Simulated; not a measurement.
# Band gap of CaZrS3 (Pnma) from density functionals to GW, part 2 of 2

What gap does each level of theory give for CaZrS3 (Pnma), and in what time?

Density functionals, hybrids and G0W0, plane waves, PAW. Known limits of the many-body steps: finite bands, screening cutoff and k mesh; no spin-orbit coupling in G0W0; screening cutoff under 40 eV in some runs.

So far. Step 5 (PBE0 on the 2×2×2 mesh): Over mesh and listed points the gap is 2.692 eV, direct, at k = Γ. PBE0 against HSE06: 2.692 − 2.016 = +0.676 eV, with the same mesh, files and cutoff, and both edges at the same k points. Step 6 (G0W0@LDA, 2×2×2 mesh, 873 empty bands, screening to 90 …): Over all 8 irreducible mesh points the G0W0 gap is 2.002 eV, direct, at k = Γ. The LDA gap of this run on the mesh is 1.092 eV.

In doubt: masses and optical values from hybrid runs of this build are listed as unsure (steps 7, 8), which bears on the screening that GW takes from such a start.

## (7) G0W0@HSE06, 2×2×2 mesh, 406 empty bands, screening to 54 eV

This step: G0W0 on HSE06, plane waves, PAW.

File input.yaml:

```yaml
crystal:
  lattice:
    - [7.082334, 0.0, 0.0]
    - [0.0, 9.662054, 0.0]
    - [0.0, 0.0, 6.5877]
  atoms:
    - { symbol: Ca, position: [0.09278, 0.25, 0.033387] }
    - { symbol: Ca, position: [0.40722, 0.75, 0.533387] }
    - { symbol: Ca, position: [0.59278, 0.25, 0.466613] }
    - { symbol: Ca, position: [0.90722, 0.75, 0.966613] }
    - { symbol: Zr, position: [0.0, 0.0, 0.5] }
    - { symbol: Zr, position: [0.5, 0.0, 0.0] }
    - { symbol: Zr, position: [0.5, 0.5, 0.0] }
    - { symbol: Zr, position: [0.0, 0.5, 0.5] }
    - { symbol: S, position: [0.190566, 0.56411, 0.816615] }
    - { symbol: S, position: [0.309434, 0.43589, 0.316615] }
    - { symbol: S, position: [0.690566, 0.93589, 0.683385] }
    - { symbol: S, position: [0.809434, 0.06411, 0.183385] }
    - { symbol: S, position: [0.809434, 0.43589, 0.183385] }
    - { symbol: S, position: [0.690566, 0.56411, 0.683385] }
    - { symbol: S, position: [0.309434, 0.06411, 0.316615] }
    - { symbol: S, position: [0.190566, 0.93589, 0.816615] }
    - { symbol: S, position: [0.965508, 0.25, 0.625417] }
    - { symbol: S, position: [0.534492, 0.75, 0.125417] }
    - { symbol: S, position: [0.465508, 0.25, 0.874583] }
    - { symbol: S, position: [0.034492, 0.75, 0.374583] }
kpoints:
  mp_grid: { grid: [2, 2, 2] }
hamiltonian:
  xc: hse06
scf:
  occupations: { method: fixed }
gw:
  n_empty_bands: 406
  ecut_chi: 54
  qp_bands: [v4, c4]
  qp_kpoints: band_edges
  screening: { model: contour_deformation }
```

Started as:

```sh
dft run input.yaml --threads 24 --pin off --max-ram 82944MiB --backend cuda --events-out ev --progress --plain --runs-dir out --devices 1 --max-vram 78GiB
```

Numbers of over 12 decimals in the logs are rounded to 6 here.

What it wrote:

```text
GPUs: using 1 of 1 available (devices: 1).
[...]
Crystal: 20 atoms, lattice volume = 450.796 Å³
Basis set: ecut = 420 eV, 8793 PW (Γ)
Bands: 100, of which v1, the nominal top of the filled ones, is band 80 counted from 1 (79 counted from 0)
Symmetry: 8 space group operations
[...]
k-points: 8
[...]
1    81      9.2931    -9.0665    -4.3995   -13.9609  0.7717     9.7929     9.7881  root
     1    82      9.2931    -9.0665    -4.3995   -13.9609  0.7717     9.7929     9.7881  root
     1    83      9.3976   -10.0181    -4.1529   -14.7037  0.7684     9.9358     9.9302  root
[...]
7    81      9.0917    -9.7500    -4.1453   -14.4230  0.7725     9.6245     9.6193  root
     7    82      9.0917    -9.7500    -4.1453   -14.4230  0.7725     9.6245     9.6193  root
     7    83      9.0917    -9.7500    -4.1453   -14.4230  0.7725     9.6245     9.6193  root
     7    84      9.0917    -9.7500    -4.1453   -14.4230  0.7725     9.6245     9.6193  root
```

Elapsed: 32 s, on 1 × NVIDIA GB200 (shared by 2 runs) with 24 threads of Arm Neoverse V2, shared host; peak memory 3.1 GiB; 2.1 min of CPU time.

This step gave:

| Property | Result |
| --- | --- |
| bands summed | 486 |
| RPA ε∞ on this mesh (eigenvalues) | 6.908, 7.048, 7.892 |
| plane waves in the screening matrix | 393 |
| G0W0 gap over the corrected points | 2.272 eV |
| k of the valence top | 0, 0, 0 |
| k of the conduction bottom | 0, 0, 0 |
| starting gap on the mesh | 2.016 eV |
| Z at the valence top | 0.7744 |
| Z at the conduction bottom | 0.7773 |
| least direct G0W0 gap over the corrected points | 2.272 eV |

Over all 8 irreducible mesh points the G0W0 gap is 2.272 eV, direct, at k = Γ. The HSE06 gap of this run on the mesh is 2.016 eV. The two states that bound the G0W0 gap lie that far apart at the start, so the correction of the gap is 2.272 − 2.016 = +0.256 eV. G0W0@HSE06 against G0W0@LDA with 486 bands (a further run, in the table below): 2.272 − 1.955 = +0.317 eV, with the same mesh, files and cutoffs, and both edges at the same k points.

## (8) G0W0@PBE0, 2×2×2 mesh, 406 empty bands, screening to 54 eV

This step: G0W0 on PBE0, plane waves, PAW.

Changes to input.yaml since step 7:

```diff
@@ -29,3 +29,3 @@
 hamiltonian:
-  xc: hse06
+  xc: pbe0
 scf:
```

What it wrote:

```text
GPUs: using 1 of 1 available (devices: 1).
[...]
Crystal: 20 atoms, lattice volume = 450.796 Å³
Basis set: ecut = 420 eV, 8793 PW (Γ)
Bands: 100, of which v1, the nominal top of the filled ones, is band 80 counted from 1 (79 counted from 0)
Symmetry: 8 space group operations
[...]
k-points: 8
[...]
1    81      9.6440    -9.0382    -4.2545   -13.5646  0.7900     9.9169     9.9158  root
     1    82      9.6440    -9.0382    -4.2545   -13.5646  0.7900     9.9169     9.9158  root
     1    83      9.7449    -9.9702    -4.0261   -14.3055  0.7873    10.0554    10.0540  root
[...]
7    81      9.4355    -9.7069    -4.0207   -14.0311  0.7907     9.7401     9.7389  root
     7    82      9.4355    -9.7069    -4.0207   -14.0311  0.7907     9.7401     9.7389  root
     7    83      9.4355    -9.7069    -4.0207   -14.0311  0.7907     9.7401     9.7389  root
     7    84      9.4355    -9.7069    -4.0207   -14.0311  0.7907     9.7401     9.7389  root
```

Wall time 32 s (1 × NVIDIA GB200 (shared by 2 runs) with 24 threads); peak memory 3.3 GiB.

This step gave:

```yaml
bands_summed: 486
rpa_eps_infinity_on_this_mesh_eigenvalues: 5.987, 6.133, 6.700
plane_waves_in_the_screening_matrix: 393
g0w0_gap_over_the_corrected_points: 2.481 eV
k_of_the_valence_top: 0, 0, 0
k_of_the_conduction_bottom: 0, 0, 0
starting_gap_on_the_mesh: 2.691 eV
z_at_the_valence_top: 0.7920
z_at_the_conduction_bottom: 0.7947
least_direct_g0w0_gap_over_the_corrected_points: 2.481 eV
```

Over all 8 irreducible mesh points the G0W0 gap is 2.481 eV, direct, at k = Γ. The PBE0 gap of this run on the mesh is 2.691 eV. The two states that bound the G0W0 gap lie that far apart at the start, so the correction of the gap is 2.481 − 2.691 = −0.210 eV. G0W0@PBE0 against G0W0@HSE06 with 486 bands: 2.481 − 2.272 = +0.209 eV, with the same mesh, files and cutoffs, and both edges at the same k points. The program's warnings for this run: coarse exchange mesh.

## (9) Gap and time by level

Each gap is the least one over the points named; times are wall times on shared hosts, not benchmarks. A G0W0 time includes the run's own self-consistent start. Runs with listed points see these and the mesh alone, so an edge that moves elsewhere is missed. Rows marked * are further runs, not shown as steps, whose inputs differ from the G0W0 step on the same start in the columns given; solver thresholds can differ too.

```
     level   mesh       files, cutoff  bands summed, screening                         points  gap (eV)  valence top  conduction bottom  least direct gap (eV)   time
       LDA  4×4×4  soft_2 PAW, 420 eV                        -                  mesh and path     1.126            Γ                  Γ                  1.126    3 s
   LDA+SOC  4×4×4  soft_2 PAW, 420 eV                        -         mesh and listed points     1.108            Γ                  Γ                  1.108  4.5 s
     HSE06  2×2×2  soft_2 PAW, 420 eV                        -         mesh and listed points     2.016            Γ                  Γ                  2.016   11 s
      PBE0  2×2×2  soft_2 PAW, 420 eV                        -         mesh and listed points     2.692            Γ                  Γ                  2.692   11 s
 G0W0@LDA*  2×2×2  soft_2 PAW, 420 eV               223, 27 eV  all 8 irreducible mesh points     2.073            Γ                  Γ                  2.073  4.3 s
 G0W0@LDA*  2×2×2  soft_2 PAW, 420 eV               486, 54 eV  all 8 irreducible mesh points     1.955            Γ                  Γ                  1.955  6.3 s
  G0W0@LDA  2×2×2  soft_2 PAW, 420 eV               953, 90 eV  all 8 irreducible mesh points     2.002            Γ                  Γ                  2.002   16 s
G0W0@HSE06  2×2×2  soft_2 PAW, 420 eV               486, 54 eV  all 8 irreducible mesh points     2.272            Γ                  Γ                  2.272   32 s
 G0W0@PBE0  2×2×2  soft_2 PAW, 420 eV               486, 54 eV  all 8 irreducible mesh points     2.481            Γ                  Γ                  2.481   32 s
```

## (10) Results

```yaml
lda_over_mesh_and_path: 1.126 eV
lda_soc_over_mesh_and_listed_points: 1.108 eV
hse06_over_mesh_and_listed_points: 2.016 eV
pbe0_over_mesh_and_listed_points: 2.692 eV
g0w0_lda_953_bands_2x2x2_over_all_8_irreducible_mesh_points: 2.002 eV
g0w0_hse06_over_all_8_irreducible_mesh_points: 2.272 eV
g0w0_pbe0_over_all_8_irreducible_mesh_points: 2.481 eV
known_limits: finite bands, screening cutoff and k mesh; no spin-orbit coupling in G0W0; screening cutoff under 40 eV in some runs
```

**Reading.** The rows run from 1.108 eV (LDA+SOC) to 2.692 eV (PBE0). They differ in mesh, bands and screening cutoff of G0W0 and the points over which the gap was sought as well as in level, so only pairs that share these are like for like. LDA+SOC against LDA: 1.108 − 1.126 = −0.018 eV, with the same mesh, set of files (read in its fully relativistic form for the spin-orbit run) and cutoff, and both edges at the same k points. The spin-orbit run sees mesh and listed points alone, so its gap is an upper bound: the coupling can move an edge off these points, and the change over the zone, its sign included where it is small, is not known. PBE0 against HSE06: 2.692 − 2.016 = +0.676 eV, with the same mesh, files and cutoff, and both edges at the same k points. G0W0@HSE06 against G0W0@LDA with 486 bands: 2.272 − 1.955 = +0.317 eV, with the same mesh, files and cutoffs, and both edges at the same k points. G0W0@PBE0 against G0W0@HSE06 with 486 bands: 2.481 − 2.272 = +0.209 eV, with the same mesh, files and cutoffs, and both edges at the same k points. G0W0@LDA (953 bands, 2×2×2) moves the gap of its own start on the mesh by 2.002 − 1.092 = +0.910 eV, between the same two levels. Both edges that LDA shows over mesh and path lie at k points where levels were corrected. Levels at other points were not corrected, so a lower G0W0 gap elsewhere in the zone is not ruled out. G0W0@HSE06 moves the gap of its own start on the mesh by 2.272 − 2.016 = +0.256 eV, between the same two levels. Both edges that HSE06 shows over mesh and listed points lie at k points where levels were corrected. Levels at other points were not corrected, so a lower G0W0 gap elsewhere in the zone is not ruled out. G0W0@PBE0 moves the gap of its own start on the mesh by 2.481 − 2.691 = −0.210 eV, between the same two levels. Both edges that PBE0 shows over mesh and listed points lie at k points where levels were corrected. Levels at other points were not corrected, so a lower G0W0 gap elsewhere in the zone is not ruled out. What spin-orbit coupling does to the G0W0 levels was not computed, so no sum with the G0W0 gap is formed. For G0W0@LDA: from 223 bands and 27 eV to 953 bands and 90 eV the gap moves by 2.002 − 2.073 = −0.071 eV (rung by rung 2.073, 1.955, 2.002 eV); bands and screening cutoff rise together, so their parts are not told apart. The gap turns back along the series (2.073, 1.955, 2.002 eV), so no line is drawn and the limit is not known. The other G0W0 rows are shown at one basis each (486 bands), so their distance from the limit is not known here. For G0W0@LDA (953 bands, 2×2×2): the program's warnings for this run: eigensolver not converged. For G0W0@PBE0: the program's warnings for this run: coarse exchange mesh. The G0W0 runs are scalar-relativistic. No pair of G0W0 runs that differ in the mesh alone is shown (2×2×2 is a supercell whose nearest images lie 13 Å apart), so the error from the mesh is not known here. G0W0@LDA runs of this series with other atomic data on the same mesh, not shown as steps, give 1.954 eV (hard PAW, 520 eV, 486 bands, screening to 54 eV; the table's row with the same empty bands and screening cutoff has 1.955 eV); where bands and cutoffs differ too, the part of the files is not isolated. A screening cutoff under 40 eV is crude: G0W0@LDA with 223 bands at 27 eV.

[Paths, hosts, dates, memory and timing lines, banners, echoed tables and standing remarks are left out of the program output.]

[Logs are printed without paths, hosts, clocks, repeated set-up lines and the standing remarks that a program may print on its own settings, such as how far it seeks lower states.]

[Runs of the session that timed out or met a known fault of the program may be left out.]

[Cells called generated may have been cut or substituted from an entry of the Crystallography Open Database or the Materials Project.]

[Hosts, paths, dates, database ids (printed as entryN), source tags and the programs' standing remarks are cut or masked in the printed files.]

[Where an RPA ε∞ is given, it is that of the G0W0 mesh and is not shown converged in it. Names of k-points follow the symmetry that the program found, which can be lower than the space group named. Band edges on a path are those of the sampled points; other points can move an edge, and change direct to indirect where valleys lie close.]

[Hybrid gaps are those of their k-mesh and are not shown converged in it.]
